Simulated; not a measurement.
# Calculated records

Some values are withheld and marked by numbers in brackets.

## Ionic liquid MMIM+ FSI- at 350 K (75 atoms) in motion

The cell holds 75 atoms: 15 C, 9 N, 27 H, 6 S, 12 O and 6 F. Cell: a = 9.425 Å, b = 9.425 Å, c = 9.425 Å, α = 90.0°, β = 90.0°, γ = 90.0°. 3 MMIM+, 3 FSI- placed at random, at 1.65 g/cm^3; overlaps pushed apart, then 10 ps at 700 K with MMFF94 bonds, angles, torsions, charges and radii (Halgren, J. Comput. Chem. 17, 490 (1996)) in harmonic and 12-6 forms; charges of ions scaled by 0.8. Snapshot after 30 ps at 350 K and fixed volume.

* method: Kohn-Sham DFT, PBE+D3(BJ), PAW (set soft_2), plane waves
* program: unnamed code
* settings of one run: cutoff 420 eV, 1×1×1 k-mesh, Fermi-Dirac occupations, smearing width 0.025 eV
* cost: 3 runs, 15 min in all on 4 threads of Arm Neoverse V2, shared host (the runs of this entry)
* notes: One k-point samples the zone, so gaps and level spacings can miss the band edges. The run spans 0.20 ps, too short for its means to be equilibrium values. Between filled and empty levels lie 3.84 eV (at Γ alone); a semilocal functional tends to put such gaps too low. In a disordered cell it changes from sample to sample and from frame to frame. The pressure of a single frame lacks the kinetic term, about 0.52 GPa here.
* mean temperature, second half: [1]
* temperature swing, second half: 24.12 K
* slope of the conserved energy against time, by least squares: -0.2369 meV/atom/ps
* free energy per atom: -329.4976 eV/atom
* pressure: 0.3475 GPa
* r.m.s. force component: 1.038 eV/Å
* spacing of highest filled and lowest empty level: 3.837 eV
* wall time of the 3 DFT runs: 15 min

**Question.** What are the withheld values?

[1] mean temperature, second half (ionic liquid MMIM+ FSI- at 350 K): 422.5 K. Over the second half of 200 fs the temperature averages 422 K with swings of 24 K r.m.s. The conserved energy stays within 0.16 meV/atom, peak to peak.

[Hosts, paths, dates, database ids (printed as entryN), source tags and the programs' standing remarks are cut or masked in the printed files.]

[The MMFF94 radii named for the starting cell were scaled by 0.96; in molecules described by MMFF94, hydrogen bound to N, O or S took a small fixed 12-6 site in their place.]
